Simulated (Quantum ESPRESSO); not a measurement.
# Cu3N: valence-band photoemission, part 5 of 20

What would valence photoemission of Cu3N look like, and what sets its shape?

Quantum ESPRESSO 7.5; DFT, PBEsol, plane waves, ultrasoft GBRV pseudopotentials, scalar-relativistic (the session's first sound run).

So far. Step 2 (The base run: self-consistent run): The run ends at a pressure of -4.01 GPa.

The database entry behind the starting cell differs from later determinations by our own check (0.1 to 0.3 % short, probably kX units), so it need not match the best structure at ambient conditions.

**6. With a Hubbard U: self-consistent run**

This step: DFT, PBEsol+U, plane waves, ultrasoft GBRV pseudopotentials, scalar-relativistic (Quantum ESPRESSO 7.5).

Semilocal functionals spread d and f electrons too much; a Hubbard U localises them.

Contents of scf.in:

```
&control
  calculation = 'scf'
  prefix = 'pes'
  outdir = './tmp'
  pseudo_dir = './pp'
  tprnfor = .true.
  tstress = .true.
/
&system
  ibrav = 0
  nat = 4
  ntyp = 3
  ecutwfc = 40.0
  ecutrho = 200.0
  occupations = 'smearing'
  nbnd = 44
  smearing = 'fd'
  degauss = 0.00147
  nspin = 2
  starting_magnetization(1) = 0.032
  starting_magnetization(2) = -0.032
/
&electrons
  conv_thr = 2.4e-08
  mixing_beta = 0.3
  electron_maxstep = 120
/
ATOMIC_SPECIES
Cu 63.5460 cu_pbesol_v1.2.uspp.F.UPF
Cu1 63.5460 cu_pbesol_v1.2.uspp.F.UPF
N 14.0070 n_pbesol_v1.2.uspp.F.UPF
CELL_PARAMETERS angstrom
 3.807000000 0.000000000 0.000000000
 0.000000000 3.807000000 0.000000000
 0.000000000 0.000000000 3.807000000
ATOMIC_POSITIONS crystal
Cu 0.000000000 0.000000000 0.500000000
Cu1 0.000000000 0.500000000 0.000000000
Cu 0.500000000 0.000000000 0.000000000
N 0.000000000 0.000000000 0.000000000
K_POINTS automatic
8 8 8 0 0 0
HUBBARD (ortho-atomic)
U Cu-3d 6
U Cu1-3d 6
```

On the command line:

```console
$ OMP_NUM_THREADS=1 mpirun -n 4 pw.x -nk 4 -in scf.in > scf.out
```

The program printed:

```text
[banner, memory and clock lines left out]
Program PWSCF v.7.5 starts

          URL

     Message from routine setup:
     using ibrav=0 with symmetry is DISCOURAGED, use correct ibrav instead

     G-vector sticks info

     bravais-lattice index     =            0
     lattice parameter (alat)  =       7.1942  a.u.
     unit-cell volume          =     372.3447 (a.u.)^3
     number of atoms/cell      =            4
     number of atomic types    =            3
     number of electrons       =        62.00
     number of Kohn-Sham states=           44
     kinetic-energy cutoff     =      40.0000  Ry
     charge density cutoff     =     200.0000  Ry
     scf convergence threshold =      2.4E-08
     mixing beta               =       0.3000
     number of iterations used =            8  plain     mixing
     Exchange-correlation= SLA  PW   PSX  PSC
                           (   1   4  10   8   0   0   0)
     Hubbard projectors: ortho-atomic
     Hubbard parameters of DFT+U (Dudarev formulation) in eV:
     U(Cu-3d) =  6.0000
     U(Cu1-3d) =  6.0000

     Internal variables: lda_plus_u =T, lda_plus_u_kind = 0

     Internal variables: orbital_resolved =F, hub_pot_fix =F, apply_U = F

     celldm(1)=   7.194187  celldm(2)=   0.000000  celldm(3)=   0.000000
     celldm(4)=   0.000000  celldm(5)=   0.000000  celldm(6)=   0.000000

     crystal axes: (cart. coord. in units of alat)
               a(1) = (   1.000000   0.000000   0.000000 )
               a(2) = (   0.000000   1.000000   0.000000 )
               a(3) = (   0.000000   0.000000   1.000000 )

     reciprocal axes: (cart. coord. in units 2 pi/alat)
               b(1) = (  1.000000  0.000000  0.000000 )
               b(2) = (  0.000000  1.000000  0.000000 )
               b(3) = (  0.000000  0.000000  1.000000 )

     PseudoPot. # 1 for Cu read from file:
     ./pp/cu_pbesol_v1.2.uspp.F.UPF
     Pseudo is Ultrasoft + core correction, Zval = 19.0
     Generated by new atomic code, or converted to UPF format
     Using radial grid of  867 points,  6 beta functions with:
                l(1) =   0
                l(2) =   0
                l(3) =   1
                l(4) =   1
                l(5) =   2
                l(6) =   2
     Q(r) pseudized with  8 coefficients,  rinner =    1.150   1.150   1.150
                                                       1.150   1.150

     PseudoPot. # 2 for Cu read from file:
     ./pp/cu_pbesol_v1.2.uspp.F.UPF
     Pseudo is Ultrasoft + core correction, Zval = 19.0
     Generated by new atomic code, or converted to UPF format
     Using radial grid of  867 points,  6 beta functions with:
                l(1) =   0
                l(2) =   0
                l(3) =   1
                l(4) =   1
                l(5) =   2
                l(6) =   2
     Q(r) pseudized with  8 coefficients,  rinner =    1.150   1.150   1.150
                                                       1.150   1.150

     PseudoPot. # 3 for N  read from file:
     ./pp/n_pbesol_v1.2.uspp.F.UPF
     Pseudo is Ultrasoft + core correction, Zval =  5.0
     Generated by new atomic code, or converted to UPF format
     Using radial grid of  729 points,  4 beta functions with:
                l(1) =   0
                l(2) =   0
                l(3) =   1
                l(4) =   1
     Q(r) pseudized with  8 coefficients,  rinner =    0.900   0.900   0.900

     atomic species   valence    mass     pseudopotential
     Cu               19.00    63.54600     Cu( 1.00)
     Cu1              19.00    63.54600     Cu( 1.00)
     N                 5.00    14.00700     N ( 1.00)

     Starting magnetic structure
     atomic species   magnetization
     Cu              0.032
     Cu1            -0.032
     N               0.000

     16 Sym. Ops., with inversion, found

   Cartesian axes

     site n.     atom                  positions (alat units)
         1        Cu     tau(   1) = (   0.0000000   0.0000000   0.5000000  )
         2        Cu1    tau(   2) = (   0.0000000   0.5000000   0.0000000  )
         3        Cu     tau(   3) = (   0.5000000   0.0000000   0.0000000  )
         4        N      tau(   4) = (   0.0000000   0.0000000   0.0000000  )

     number of k points=    75  Fermi-Dirac smearing, width (Ry)=  0.0015
                       cart. coord. in units 2pi/alat
        k(    1) = (   0.0000000   0.0000000   0.0000000), wk =   0.0019531
        k(    2) = (   0.0000000   0.0000000   0.1250000), wk =   0.0078125
        k(    3) = (   0.0000000   0.0000000   0.2500000), wk =   0.0078125
        k(    4) = (   0.0000000   0.0000000   0.3750000), wk =   0.0078125
        k(    5) = (   0.0000000   0.0000000  -0.5000000), wk =   0.0039062
        k(    6) = (   0.0000000   0.1250000   0.1250000), wk =   0.0156250
        k(    7) = (   0.0000000   0.1250000   0.2500000), wk =   0.0156250
        k(    8) = (   0.0000000   0.1250000   0.3750000), wk =   0.0156250
        k(    9) = (   0.0000000   0.1250000  -0.5000000), wk =   0.0078125
        k(   10) = (   0.0000000   0.2500000   0.2500000), wk =   0.0156250
        k(   11) = (   0.0000000   0.2500000   0.3750000), wk =   0.0156250
        k(   12) = (   0.0000000   0.2500000  -0.5000000), wk =   0.0078125
        k(   13) = (   0.0000000   0.3750000   0.3750000), wk =   0.0156250
        k(   14) = (   0.0000000   0.3750000  -0.5000000), wk =   0.0078125
        k(   15) = (   0.0000000  -0.5000000  -0.5000000), wk =   0.0039062
        k(   16) = (   0.1250000   0.1250000   0.1250000), wk =   0.0156250
[...]
k(   68) = (   0.2500000   0.3750000   0.2500000), wk =   0.0156250
        k(   69) = (   0.2500000  -0.5000000   0.2500000), wk =   0.0078125
        k(   70) = (   0.3750000   0.2500000   0.3750000), wk =   0.0156250
        k(   71) = (   0.3750000  -0.5000000   0.2500000), wk =   0.0156250
        k(   72) = (  -0.5000000   0.2500000   0.3750000), wk =   0.0156250
        k(   73) = (  -0.5000000   0.2500000  -0.5000000), wk =   0.0039062
        k(   74) = (   0.3750000  -0.5000000   0.3750000), wk =   0.0078125
        k(   75) = (  -0.5000000   0.3750000  -0.5000000), wk =   0.0039062

     Dense  grid:    17845 G-vectors     FFT dimensions: (  36,  36,  36)

     Smooth grid:    12797 G-vectors     FFT dimensions: (  30,  30,  30)

     Check: negative core charge=   -0.000001
     Generating pointlists ...
     new r_m :   0.2063 (alat units)  1.4838 (a.u.) for type    1
     new r_m :   0.2063 (alat units)  1.4838 (a.u.) for type    2
[...]
Davidson diagonalization with overlap
     ethr =  6.09E-03,  avg # of iterations =  1.0

     total energy              =   -1230.08504841 Ry
     estimated scf accuracy    <       0.57010169 Ry

     total magnetization       =     0.00 Bohr mag/cell
     absolute magnetization    =     0.49 Bohr mag/cell

     iteration #  4     ecut=    40.00 Ry     beta= 0.30
     Davidson diagonalization with overlap
     ethr =  9.20E-04,  avg # of iterations =  2.3

     total energy              =   -1230.19518119 Ry
     estimated scf accuracy    <       0.11254458 Ry

     total magnetization       =     0.00 Bohr mag/cell
     absolute magnetization    =     0.50 Bohr mag/cell

     iteration #  5     ecut=    40.00 Ry     beta= 0.30
     Davidson diagonalization with overlap
     ethr =  1.82E-04,  avg # of iterations =  2.8

     total energy              =   -1230.20916619 Ry
     estimated scf accuracy    <       0.02273653 Ry

     total magnetization       =    -0.00 Bohr mag/cell
     absolute magnetization    =     0.18 Bohr mag/cell

     iteration #  6     ecut=    40.00 Ry     beta= 0.30
     Davidson diagonalization with overlap
     ethr =  3.67E-05,  avg # of iterations =  2.5

     total energy              =   -1230.20985245 Ry
     estimated scf accuracy    <       0.00480921 Ry

     total magnetization       =    -0.00 Bohr mag/cell
     absolute magnetization    =     0.14 Bohr mag/cell

     iteration #  7     ecut=    40.00 Ry     beta= 0.30
     Davidson diagonalization with overlap
     ethr =  7.76E-06,  avg # of iterations =  3.4

     total energy              =   -1230.21103973 Ry
     estimated scf accuracy    <       0.00126259 Ry

     total magnetization       =    -0.00 Bohr mag/cell
     absolute magnetization    =     0.11 Bohr mag/cell

     iteration #  8     ecut=    40.00 Ry     beta= 0.30
     Davidson diagonalization with overlap
     ethr =  2.04E-06,  avg # of iterations =  2.8

     total energy              =   -1230.21135898 Ry
     estimated scf accuracy    <       0.00012178 Ry

     total magnetization       =    -0.00 Bohr mag/cell
     absolute magnetization    =     0.04 Bohr mag/cell

     iteration #  9     ecut=    40.00 Ry     beta= 0.30
     Davidson diagonalization with overlap
     ethr =  1.96E-07,  avg # of iterations =  3.0

     total energy              =   -1230.21131628 Ry
     estimated scf accuracy    <       0.00058227 Ry

     total magnetization       =    -0.00 Bohr mag/cell
     absolute magnetization    =     0.02 Bohr mag/cell

     iteration # 10     ecut=    40.00 Ry     beta= 0.30
     Davidson diagonalization with overlap
     ethr =  1.96E-07,  avg # of iterations =  2.0

     total energy              =   -1230.21133689 Ry
     estimated scf accuracy    <       0.00005930 Ry

     total magnetization       =    -0.00 Bohr mag/cell
     absolute magnetization    =     0.01 Bohr mag/cell

     iteration # 11     ecut=    40.00 Ry     beta= 0.30
     Davidson diagonalization with overlap
     ethr =  9.56E-08,  avg # of iterations =  2.1

     total energy              =   -1230.21135109 Ry
     estimated scf accuracy    <       0.00000506 Ry

     total magnetization       =    -0.00 Bohr mag/cell
     absolute magnetization    =     0.00 Bohr mag/cell

     iteration # 12     ecut=    40.00 Ry     beta= 0.30
     Davidson diagonalization with overlap
     ethr =  8.16E-09,  avg # of iterations =  2.0

     total energy              =   -1230.21135298 Ry
     estimated scf accuracy    <       0.00000078 Ry

     total magnetization       =     0.00 Bohr mag/cell
     absolute magnetization    =     0.00 Bohr mag/cell

     iteration # 13     ecut=    40.00 Ry     beta= 0.30
     Davidson diagonalization with overlap
     ethr =  1.25E-09,  avg # of iterations =  1.7

     Magnetic moment per site  (integrated on atomic sphere of radius R)
     atom   1 (R=0.206)  charge= 16.4544  magn=  0.0000
     atom   2 (R=0.206)  charge= 16.4544  magn= -0.0001
     atom   3 (R=0.206)  charge= 16.4544  magn=  0.0000
     atom   4 (R=0.206)  charge=  4.0900  magn=  0.0000

     End of self-consistent calculation

     =================== HUBBARD OCCUPATIONS ===================
     ------------------------ ATOM    1 ------------------------
     Tr[ns(  1)] (up, down, total) =   4.75379  4.75376  9.50755
     Atomic magnetic moment for atom   1 =   0.00003
     SPIN  1
     eigenvalues:
[...]
eigenvectors (columns):
[...]
occupation matrix ns (before diag.):
[...]
SPIN  2
     eigenvalues:
[...]
eigenvectors (columns):
[...]
occupation matrix ns (before diag.):
[...]
------------------------ ATOM    2 ------------------------
     Tr[ns(  2)] (up, down, total) =   4.75375  4.75379  9.50755
     Atomic magnetic moment for atom   2 =  -0.00004
     SPIN  1
     eigenvalues:
[...]
eigenvectors (columns):
[...]
occupation matrix ns (before diag.):
[...]
SPIN  2
     eigenvalues:
[...]
eigenvectors (columns):
[...]
occupation matrix ns (before diag.):
[...]
------------------------ ATOM    3 ------------------------
     Tr[ns(  3)] (up, down, total) =   4.75379  4.75376  9.50755
     Atomic magnetic moment for atom   3 =   0.00003
     SPIN  1
     eigenvalues:
[...]
eigenvectors (columns):
[...]
occupation matrix ns (before diag.):
[...]
SPIN  2
     eigenvalues:
[...]
eigenvectors (columns):
[...]
0.000 -0.000 -0.000  0.000 -1.000
      -0.866  0.500 -0.000 -0.000 -0.000
      -0.000 -0.000  0.000 -1.000 -0.000
     occupation matrix ns (before diag.):
       0.941 -0.000 -0.000  0.041  0.000
      -0.000  0.972 -0.000  0.000  0.000
      -0.000 -0.000  0.975  0.000  0.000
       0.041  0.000  0.000  0.894 -0.000
       0.000  0.000  0.000 -0.000  0.972

     Number of occupied Hubbard levels =   28.5227

     Number of k-points >= 100: set verbosity='high' to print the bands.

     the Fermi energy is    10.2745 ev

!    total energy              =   -1230.21135321 Ry
     estimated scf accuracy    <       0.00000001 Ry
     smearing contrib. (-TS)   =      -0.00000000 Ry
     internal energy E=F+TS    =   -1230.21135321 Ry

     The total energy is F=E-TS. E is the sum of the following terms:
     one-electron contribution =   -1036.81300578 Ry
     hartree contribution      =     547.12127015 Ry
     xc contribution           =    -120.85283375 Ry
     ewald contribution        =    -619.96559687 Ry
     Hubbard energy            =       0.29881305 Ry

     total magnetization       =    -0.00 Bohr mag/cell
     absolute magnetization    =     0.00 Bohr mag/cell

     convergence has been achieved in  13 iterations

     Forces acting on atoms (cartesian axes, Ry/au):

     atom    1 type  1   force =     0.00000000    0.00000000    0.00000000
     atom    2 type  2   force =     0.00000000    0.00000000    0.00000000
     atom    3 type  1   force =     0.00000000    0.00000000    0.00000000
     atom    4 type  3   force =     0.00000000    0.00000000    0.00000000

     Total force =     0.000000     Total SCF correction =     0.000000

     Computing stress (Cartesian axis) and pressure

          total   stress  (Ry/bohr**3)                   (kbar)     P=       16.25
   0.00011027   0.00000000   0.00000000           16.22        0.00        0.00
   0.00000000   0.00011086   0.00000000            0.00       16.31        0.00
   0.00000000   0.00000000   0.00011027            0.00        0.00       16.22

     XML data file, charge density, pseudopotentials, collected wavefunctions

                                        0.00s GPU  (    1812 calls)

     Hubbard U routines
```

It took 51 s on 4 MPI ranks of Intel Xeon Platinum 8488C (Sapphire Rapids), shared host; 3.4 min of CPU time.

This step gave:

| Quantity | Value |
| --- | --- |
| free energy | -16737.8781 eV |
| Fermi energy | 10.27 eV |
| pressure | 1.625 GPa |
| gap on the k-mesh | 0.6357 eV |

The run ends at a pressure of 1.62 GPa.

(Part 5 of 20 ends here.)

[Logs are printed without paths, hosts, clocks, repeated set-up lines and the standing remarks that a program may print on its own settings, such as how far it seeks lower states.]

[Hosts, paths, dates, database ids (printed as entryN), source tags and the programs' standing remarks are cut or masked in the printed files.]

[Maps of the electrostatic potential energy from the unnamed code leave out the sawtooth potential of an applied field or a dipole correction, so their vacuum need not be flat; work functions include it.]

[Peak lists hold at most the 14 tallest peaks of each spectrum; further lines can be left out.]
